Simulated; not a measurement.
# Mo (Im-3m, 1 atom in the cell): converging a phonon calculation

Aim: how dense must the meshes and how high the cutoff be for the phonons of Mo (Im-3m, 1 atom in the cell)?

Calculated with an electronic-structure code; DFT PBEsol, scalar-relativistic, plane waves, PAW.

Most raw output is cut from this account.

## (1) Set-up

Symmetry: Im-3m, No. 229, cubic system. The conventional cell has a = 3.129 Å, b = 3.129 Å, c = 3.129 Å, α = 90.00°, β = 90.00°, γ = 90.00°. Nearest to Mo lie 8 Mo at 2.71 Å.

## (2) Relaxing to small forces for the phonons

Phonons need a cell at rest on their own settings, so the relaxation is repeated with tight tolerances on forces and stress, using the mesh and the filling of the phonon run that follows.

input.yaml reads:

```yaml
crystal:
  lattice:
    - [-1.5646440654, 1.5646440654, 1.5646440654]
    - [1.5646440654, -1.5646440654, 1.5646440654]
    - [1.5646440654, 1.5646440654, -1.5646440654]
  atoms:
    - { symbol: Mo, position: [0.0, 0.0, 0.0] }
kpoints:
  mp_grid: { grid: [20, 20, 20] }
hamiltonian:
  xc: pbesol
scf:
  occupations: { method: methfessel_paxton, width: 0.2 }
output:
  forces: true
  stress: true
  eigenvalues: true
relax:
  adjacent_minimum: "off"
  f_tol: 0.001
  max_steps: 60
  cell: { stress_tol: 0.01 }
```

Run with:

```bash
dft run input.yaml --threads 4 --pin off --max-ram 7168MiB --backend cpu --events-out ev --progress --plain --runs-dir out
```

Wall time 2.6 s (4 threads of Arm Neoverse V2, shared host); peak memory 0.33 GiB; 9 s of CPU time.

Little changed from the start: no atom moved by 0.005 Å and no cell edge by 0.1 %.

This step gave:

```yaml
pressure: -1.24e-4 GPa
volume_per_atom: 15.33 Å³
gap_on_the_k_mesh: 0 eV
```

The forces vanish by symmetry and the pressure is 0.000 GPa, within the tolerances set. The cell now holds 15.33 Å³/atom.

## (3) Phonons on a q mesh

Stability and thermal properties need the whole zone. Linear response on a 4×4×4 q mesh gives force constants as far as a supercell of that size would.

input.yaml reads:

```yaml
crystal:
  lattice:
    - [-1.5649913637, 1.5649913637, 1.5649913637]
    - [1.5649913637, -1.5649913637, 1.5649913637]
    - [1.5649913637, 1.5649913637, -1.5649913637]
  atoms:
    - { symbol: Mo, position: [0.0, 0.0, 0.0] }
kpoints:
  mp_grid: { grid: [20, 20, 20] }
hamiltonian:
  xc: pbesol
scf:
  occupations: { method: methfessel_paxton, width: 0.2 }
output:
  eigenvalues: true
phonons:
  method: dfpt
  qmesh: [4, 4, 4]
  temperatures: { t_max: 1000, t_step: 50 }
  qpath:
    path:
      - [[0.0, 0.0, 0.0], [0.5, -0.5, 0.5], [0.0, 0.0, 0.5], [0.0, 0.0, 0.0], [0.25, 0.25, 0.25], [0.5, -0.5, 0.5]]
      - [[0.25, 0.25, 0.25], [0.0, 0.0, 0.5]]
    npoints: 10
```

It took 100 s on 4 threads; peak memory 3.2 GiB; 6.2 min of CPU time.

This step gave:

```yaml
sum_rule_residual_before_enforcement: 4.77e-5 eV/Å²
lowest_frequency_on_the_path: 0 cm⁻¹
highest_frequency_on_the_path_or_at_a_solved_wavevector: 269.2 cm⁻¹
mean_frequency: 194.3 cm⁻¹
debye_temperature_second_moment: 369 K
logarithmic_mean_frequency: 188.6 cm⁻¹
lowest_mode_on_the_q_mesh_acoustic_modes_at_gamma_apart: 117.7 cm⁻¹
zero_point_energy_per_atom: 36.14 meV
heat_capacity_at_300_k: 23.15 J/(mol atoms K)
vibrational_entropy_at_300_k: 28.37 J/(mol atoms K)
```

Frequencies (cm⁻¹) solved at each irreducible wavevector; negative means imaginary. Frequencies by wavevector, by row:

| q in reciprocal lattice units | star | mode 1 | mode 2 | mode 3 |
| --- | --- | --- | --- | --- |
| 0 0 0 | 1 | 0 | 0 | 0 |
| 0 0 0.25 | 12 | 117.7 | 134.8 | 200 |
| 0 0 -0.5 | 6 | 164.4 | 198.7 | 269.1 |
| 0 0.25 0.25 | 24 | 190.1 | 205 | 242.3 |
| 0.25 0.25 0.25 | 2 | 216.6 | 216.6 | 216.6 |
| 0.25 0.25 -0.25 | 6 | 148.9 | 148.9 | 240.3 |
| 0.25 -0.5 -0.5 | 12 | 177.8 | 215.8 | 239 |
| -0.5 -0.5 -0.5 | 1 | 175.4 | 175.4 | 175.4 |

Interpolated from a 4×4×4 q mesh. Phonon branches along the path, in cm⁻¹:

| point | branch 1 | branch 2 | branch 3 |
| --- | --- | --- | --- |
| Γ | 0 | 0 | 0 |
| halfway | 149 | 149 | 240 |
| H | 175 | 175 | 175 |
| halfway | 178 | 216 | 239 |
| N | 164 | 199 | 269 |
| halfway | 118 | 135 | 200 |
| Γ | 0 | 0 | 0 |
| halfway | 167 | 167 | 206 |
| P | 217 | 217 | 217 |
| halfway | 208 | 230 | 230 |
| H | 175 | 175 | 175 |
| jump to P | 217 | 217 | 217 |
| halfway | 198 | 209 | 246 |
| N | 164 | 199 | 269 |

Symmetry leaves 8 wavevectors to solve. The lowest mode among them, the acoustic zeros apart, lies at q = (0, 0, 0.25) and is real, 118 cm⁻¹.

## (4) Another q mesh, q mesh 2×2×2

The q mesh is changed to 2×2×2, to see how far the force constants must reach.

input.yaml: that of step 3 with these lines changed.

```diff
@@ -17,3 +17,3 @@
   method: dfpt
-  qmesh: [4, 4, 4]
+  qmesh: [2, 2, 2]
   temperatures: { t_max: 1000, t_step: 50 }
```

The job ended after 16 s (4 threads; peak memory 1.1 GiB; 57 s of CPU time).

Numbers from this step:

```yaml
mean_frequency: 191.6 cm⁻¹
lowest_mode_on_the_q_mesh_acoustic_modes_at_gamma_apart: 164.4 cm⁻¹
```

Frequencies (cm⁻¹) solved at each irreducible wavevector; negative means imaginary. Frequencies by wavevector, by row:

| q in reciprocal lattice units | star | mode 1 | mode 2 | mode 3 |
| --- | --- | --- | --- | --- |
| 0 0 0 | 1 | 0 | 0 | 0 |
| 0 0 -0.5 | 6 | 164.4 | 198.7 | 269.1 |
| -0.5 -0.5 -0.5 | 1 | 175.4 | 175.4 | 175.4 |

Interpolated from a 2×2×2 q mesh, rough between the solved points. The phonon branches at the labelled points (cm⁻¹):

| point | branch 1 | branch 2 | branch 3 |
| --- | --- | --- | --- |
| Γ | 0 | 0 | 0 |
| halfway | 146 | 146 | 224 |
| H | 175 | 175 | 175 |
| halfway | 170 | 187 | 227 |
| N | 164 | 199 | 269 |
| halfway | 116 | 140 | 190 |
| Γ | 0 | 0 | 0 |
| halfway | 165 | 165 | 212 |
| P | 249 | 249 | 249 |
| halfway | 180 | 223 | 223 |
| H | 175 | 175 | 175 |
| jump to P | 249 | 249 | 249 |
| halfway | 211 | 217 | 266 |
| N | 164 | 199 | 269 |

The mean frequency is 191.6 cm⁻¹, -2.7 cm⁻¹ against the base run.

On this path the spectrum ends at 269 cm⁻¹ (at N). No branch goes imaginary on this path.

## (5) Another q mesh, k-mesh 21×21×21, q mesh 3×3×3

The q mesh is changed to 3×3×3, to see how far the force constants must reach; the k mesh is 21×21×21, against 20×20×20 in the base run, so that the q mesh divides it.

input.yaml: that of step 4 with these lines changed.

```diff
@@ -8,3 +8,3 @@
 kpoints:
-  mp_grid: { grid: [20, 20, 20] }
+  mp_grid: { grid: [21, 21, 21] }
 hamiltonian:
@@ -17,3 +17,3 @@
   method: dfpt
-  qmesh: [2, 2, 2]
+  qmesh: [3, 3, 3]
   temperatures: { t_max: 1000, t_step: 50 }
```

Elapsed: 52 s, on 4 threads; peak memory 2.1 GiB; 3.2 min of CPU time.

Frequencies (cm⁻¹) solved at each irreducible wavevector; negative means imaginary. Frequencies by wavevector, by row:

| q in reciprocal lattice units | star | mode 1 | mode 2 | mode 3 |
| --- | --- | --- | --- | --- |
| 0 0 0 | 1 | 0 | 0 | 0 |
| 0 0 0.3333 | 12 | 150.1 | 165.6 | 233.4 |
| 0 0.3333 0.3333 | 8 | 210.7 | 235 | 235 |
| 0.3333 0.3333 -0.3333 | 6 | 179.6 | 179.6 | 249.7 |

The mean frequency is 195.5 cm⁻¹, +1.2 cm⁻¹ against the base run, whose k mesh differs too.

## (6) Another q mesh, k-mesh 24×24×24, q mesh 6×6×6

The q mesh is changed to 6×6×6, to see how far the force constants must reach; the k mesh is 24×24×24, against 20×20×20 in the base run, so that the q mesh divides it.

input.yaml: that of step 5 with these lines changed.

```diff
@@ -8,3 +8,3 @@
 kpoints:
-  mp_grid: { grid: [21, 21, 21] }
+  mp_grid: { grid: [24, 24, 24] }
 hamiltonian:
@@ -17,3 +17,3 @@
   method: dfpt
-  qmesh: [3, 3, 3]
+  qmesh: [6, 6, 6]
   temperatures: { t_max: 1000, t_step: 50 }
```

The job ended after 12 min (4 threads; peak memory 3.9 GiB; 45 min of CPU time).

Frequencies (cm⁻¹) solved at each irreducible wavevector; negative means imaginary. Frequencies by wavevector, by row:

| q in reciprocal lattice units | star | mode 1 | mode 2 | mode 3 |
| --- | --- | --- | --- | --- |
| 0 0 0 | 1 | 0 | 0 | 0 |
| 0 0 0.1667 | 12 | 78.2 | 94.2 | 148.8 |
| 0 0 0.3333 | 12 | 148.7 | 165.4 | 233.1 |
| 0 0 -0.5 | 6 | 152.5 | 195.3 | 269.4 |
| 0 0.1667 0.1667 | 24 | 141.2 | 143.1 | 216.1 |
| 0 0.1667 0.3333 | 48 | 183.7 | 198.2 | 248.9 |
| 0 0.3333 0.3333 | 8 | 209.5 | 231.8 | 231.8 |
| 0.1667 0.1667 0.1667 | 8 | 193.4 | 193.4 | 231.3 |
| 0.1667 0.1667 0.3333 | 12 | 201.5 | 219.9 | 237.3 |
| 0.1667 0.1667 -0.1667 | 6 | 110.5 | 110.5 | 205.5 |
| 0.1667 0.3333 -0.3333 | 24 | 160.5 | 166.1 | 242.8 |
| 0.1667 -0.5 -0.5 | 12 | 158.7 | 210.7 | 254.2 |
| 0.1667 -0.5 -0.3333 | 24 | 181.3 | 206.8 | 250.8 |
| 0.3333 0.3333 -0.3333 | 6 | 178.7 | 178.7 | 247.9 |
| 0.3333 -0.5 -0.5 | 12 | 175.4 | 211.8 | 219.9 |
| -0.5 -0.5 -0.5 | 1 | 151.4 | 151.4 | 151.4 |

The mean frequency is 193.1 cm⁻¹, -1.2 cm⁻¹ against the base run, whose k mesh differs too.

## (7) The series together

Times are for 4 threads of Arm Neoverse V2, shared host. The runs compared:

| no. | q mesh | k-mesh | mean frequency (cm⁻¹) | lowest frequency on the path (cm⁻¹) | time | memory (GiB) |
| --- | --- | --- | --- | --- | --- | --- |
| 1 | 2×2×2 | 20×20×20 | 191.6 | 0 | 16 s | 1.1 |
| 2 | 3×3×3 | 21×21×21 | 195.5 | 0 | 52 s | 2.1 |
| 3 | 6×6×6 | 24×24×24 | 193.1 | 0 | 12 min | 3.9 |

The runs together. Phonon density of states against wavenumber; read off at these points; values in 1/cm⁻¹/cell:

| wavenumber (cm⁻¹) | 2×2×2, 20×20×20 | 3×3×3, 21×21×21 | 6×6×6, 24×24×24 |
| --- | --- | --- | --- |
| 2 | 0 | 0 | 0 |
| 8 | 1.0e-5 | 1.0e-5 | 2.0e-5 |
| 18 | 5.0e-5 | 8.0e-5 | 1.0e-4 |
| 22 | 1.1e-4 | 1.5e-4 | 1.9e-4 |
| 32 | 2.4e-4 | 3.3e-4 | 3.8e-4 |
| 38 | 3.4e-4 | 4.4e-4 | 5.0e-4 |
| 48 | 5.5e-4 | 7.2e-4 | 7.6e-4 |
| 52 | 6.8e-4 | 8.7e-4 | 9.1e-4 |
| 58 | 8.5e-4 | 0.00106 | 0.00106 |
| 68 | 0.00119 | 0.00148 | 0.00143 |
| 72 | 0.00141 | 0.00172 | 0.00162 |
| 82 | 0.00192 | 0.00227 | 0.00208 |
| 88 | 0.0022 | 0.00258 | 0.00233 |
| 98 | 0.0029 | 0.00328 | 0.00289 |
| 102 | 0.00333 | 0.00368 | 0.00322 |
| 108 | 0.00378 | 0.00412 | 0.00357 |
| 118 | 0.00491 | 0.00511 | 0.00443 |
| 122 | 0.00562 | 0.00569 | 0.00493 |
| 132 | 0.00736 | 0.00703 | 0.00624 |
| 138 | 0.00852 | 0.00782 | 0.00712 |
| 148 | 0.0117 | 0.00973 | 0.00971 |
| 152 | 0.0141 | 0.0109 | 0.0140 |
| 162 | 0.0241 | 0.0140 | 0.0246 |
| 168 | 0.0350 | 0.0160 | 0.0258 |
| 172 | 0.0436 | 0.0187 | 0.0268 |
| 182 | 0.0266 | 0.0307 | 0.0257 |
| 188 | 0.0262 | 0.0309 | 0.0246 |
| 198 | 0.0273 | 0.0355 | 0.0306 |
| 202 | 0.0215 | 0.0352 | 0.0291 |
| 212 | 0.0173 | 0.0244 | 0.0201 |
| 218 | 0.0167 | 0.0151 | 0.0211 |
| 222 | 0.017 | 0.0136 | 0.0145 |
| 232 | 0.0198 | 0.0143 | 0.0165 |
| 238 | 0.0188 | 0.0167 | 0.0250 |
| 248 | 0.0176 | 0.0473 | 0.0329 |
| 252 | 0.0190 | 0.0410 | 0.0294 |
| 258 | 0.0227 | 0.0135 | 0.00989 |
| 262 | 0.0140 | 3.2e-4 | 0.00536 |
| 268 | 0.00547 | - | 0.0019 |

The runs together, line C_V. Table of C_V by temperature; values in J/mol-atom/K:

| temperature (K) | 2×2×2, 20×20×20 | 3×3×3, 21×21×21 | 6×6×6, 24×24×24 |
| --- | --- | --- | --- |
| 0 | 0 | 0 | 0 |
| 50 | 3.94 | 3.75 | 3.87 |
| 100 | 13.8 | 13.5 | 13.7 |
| 150 | 18.9 | 18.6 | 18.8 |
| 200 | 21.2 | 21.1 | 21.2 |
| 250 | 22.5 | 22.4 | 22.4 |
| 300 | 23.2 | 23.1 | 23.2 |
| 350 | 23.6 | 23.6 | 23.6 |
| 400 | 23.9 | 23.9 | 23.9 |
| 450 | 24.1 | 24.1 | 24.1 |
| 500 | 24.3 | 24.3 | 24.3 |
| 550 | 24.4 | 24.4 | 24.4 |
| 600 | 24.5 | 24.5 | 24.5 |
| 650 | 24.6 | 24.5 | 24.5 |
| 700 | 24.6 | 24.6 | 24.6 |
| 750 | 24.6 | 24.6 | 24.6 |
| 800 | 24.7 | 24.7 | 24.7 |
| 850 | 24.7 | 24.7 | 24.7 |
| 900 | 24.7 | 24.7 | 24.7 |
| 950 | 24.8 | 24.8 | 24.8 |
| 1000 | 24.8 | 24.8 | 24.8 |

## (8) Another k mesh, k-mesh 6×6×6, q mesh 2×2×2

The k mesh is changed to 6×6×6 on a small fixed q mesh, to find the coarsest that serves.

input.yaml: that of step 6 with these lines changed.

```diff
@@ -8,3 +8,3 @@
 kpoints:
-  mp_grid: { grid: [24, 24, 24] }
+  mp_grid: { grid: [6, 6, 6] }
 hamiltonian:
@@ -17,3 +17,3 @@
   method: dfpt
-  qmesh: [6, 6, 6]
+  qmesh: [2, 2, 2]
   temperatures: { t_max: 1000, t_step: 50 }
```

The job ended after 1.2 s (4 threads; peak memory 0.33 GiB; 3.4 s of CPU time).

The run finished; it serves as a test, and its numbers are not taken as the result.

## (9) Another k mesh, k-mesh 10×10×10, q mesh 2×2×2

The k mesh is changed to 10×10×10 on a small fixed q mesh, to find the coarsest that serves.

input.yaml: that of step 8 with these lines changed.

```diff
@@ -8,3 +8,3 @@
 kpoints:
-  mp_grid: { grid: [6, 6, 6] }
+  mp_grid: { grid: [10, 10, 10] }
 hamiltonian:
```

Run time: 2.8 s. Hardware: 4 threads; peak memory 0.39 GiB; 9.4 s of CPU time.

The run finished; it serves as a test, and its numbers are not taken as the result.

## (10) Another k mesh, k-mesh 16×16×16, q mesh 2×2×2

The k mesh is changed to 16×16×16 on a small fixed q mesh, to find the coarsest that serves.

input.yaml: that of step 9 with these lines changed.

```diff
@@ -8,3 +8,3 @@
 kpoints:
-  mp_grid: { grid: [10, 10, 10] }
+  mp_grid: { grid: [16, 16, 16] }
 hamiltonian:
```

Elapsed: 8.5 s, on 4 threads; peak memory 0.7 GiB; 30 s of CPU time.

Frequencies (cm⁻¹) solved at each irreducible wavevector; negative means imaginary. Frequencies by wavevector, by row:

| q in reciprocal lattice units | star | mode 1 | mode 2 | mode 3 |
| --- | --- | --- | --- | --- |
| 0 0 0 | 1 | 0 | 0 | 0 |
| 0 0 -0.5 | 6 | 157.9 | 200.7 | 268.7 |
| -0.5 -0.5 -0.5 | 1 | 187.4 | 187.4 | 187.4 |

Against step 4 (now k-mesh 16×16×16), the highest frequency on the path or at a solved wavevector stays at 269 cm⁻¹ and the lowest mode on the q mesh (acoustic modes at Γ apart) goes from 164 cm⁻¹ to 158 cm⁻¹.

## (11) Another k mesh, q mesh 2×2×2

The k mesh is changed to 20×20×20 on a small fixed q mesh, to find the coarsest that serves.

input.yaml: that of step 10 with these lines changed.

```diff
@@ -8,3 +8,3 @@
 kpoints:
-  mp_grid: { grid: [16, 16, 16] }
+  mp_grid: { grid: [20, 20, 20] }
 hamiltonian:
```

Elapsed: 16 s, on 4 threads; peak memory 1.1 GiB.

Frequencies (cm⁻¹) solved at each irreducible wavevector; negative means imaginary. Frequencies by wavevector, by row:

| q in reciprocal lattice units | star | mode 1 | mode 2 | mode 3 |
| --- | --- | --- | --- | --- |
| 0 0 0 | 1 | 0 | 0 | 0 |
| 0 0 -0.5 | 6 | 164.4 | 198.7 | 269.1 |
| -0.5 -0.5 -0.5 | 1 | 175.4 | 175.4 | 175.4 |

Against step 10 (now k-mesh 20×20×20), the lowest mode on the q mesh (acoustic modes at Γ apart) goes from 158 cm⁻¹ to 164 cm⁻¹.

## (12) Another k mesh, k-mesh 30×30×30, q mesh 2×2×2

The k mesh is changed to 30×30×30 on a small fixed q mesh, to find the coarsest that serves.

input.yaml: that of step 11 with these lines changed.

```diff
@@ -8,3 +8,3 @@
 kpoints:
-  mp_grid: { grid: [20, 20, 20] }
+  mp_grid: { grid: [30, 30, 30] }
 hamiltonian:
```

It took 50 s on 4 threads; peak memory 2.9 GiB.

Frequencies (cm⁻¹) solved at each irreducible wavevector; negative means imaginary. Frequencies by wavevector, by row:

| q in reciprocal lattice units | star | mode 1 | mode 2 | mode 3 |
| --- | --- | --- | --- | --- |
| 0 0 0 | 1 | 0 | 0 | 0 |
| 0 0 -0.5 | 6 | 145.6 | 199.3 | 270.8 |
| -0.5 -0.5 -0.5 | 1 | 171.8 | 171.8 | 171.8 |

Against step 4 (now k-mesh 30×30×30), the highest frequency on the path or at a solved wavevector goes from 269 to 271 cm⁻¹, the lowest mode on the q mesh (acoustic modes at Γ apart) goes from 164 cm⁻¹ to 146 cm⁻¹ and the mean frequency goes from 192 cm⁻¹ to 187 cm⁻¹.

## (13) Side by side

Times are for 4 threads of Arm Neoverse V2, shared host. The runs compared:

| no. | k-mesh | lowest mode on the q mesh (acoustic modes at Γ apart) (cm⁻¹) | highest frequency on the path or at a solved wavevector (cm⁻¹) | time | memory (GiB) |
| --- | --- | --- | --- | --- | --- |
| 1 | 16×16×16 | 157.9 | 268.7 | 8.5 s | 0.70 |
| 2 | 20×20×20 | 164.4 | 269.2 | 16 s | 1.1 |
| 3 | 30×30×30 | 145.6 | 270.8 | 50 s | 2.9 |

(Part 1 of 2 ends here.)

[Logs are printed without paths, hosts, clocks, repeated set-up lines and the standing remarks that a program may print on its own settings, such as how far it seeks lower states.]

[Hosts, paths, dates, database ids (printed as entryN), source tags and the programs' standing remarks are cut or masked in the printed files.]
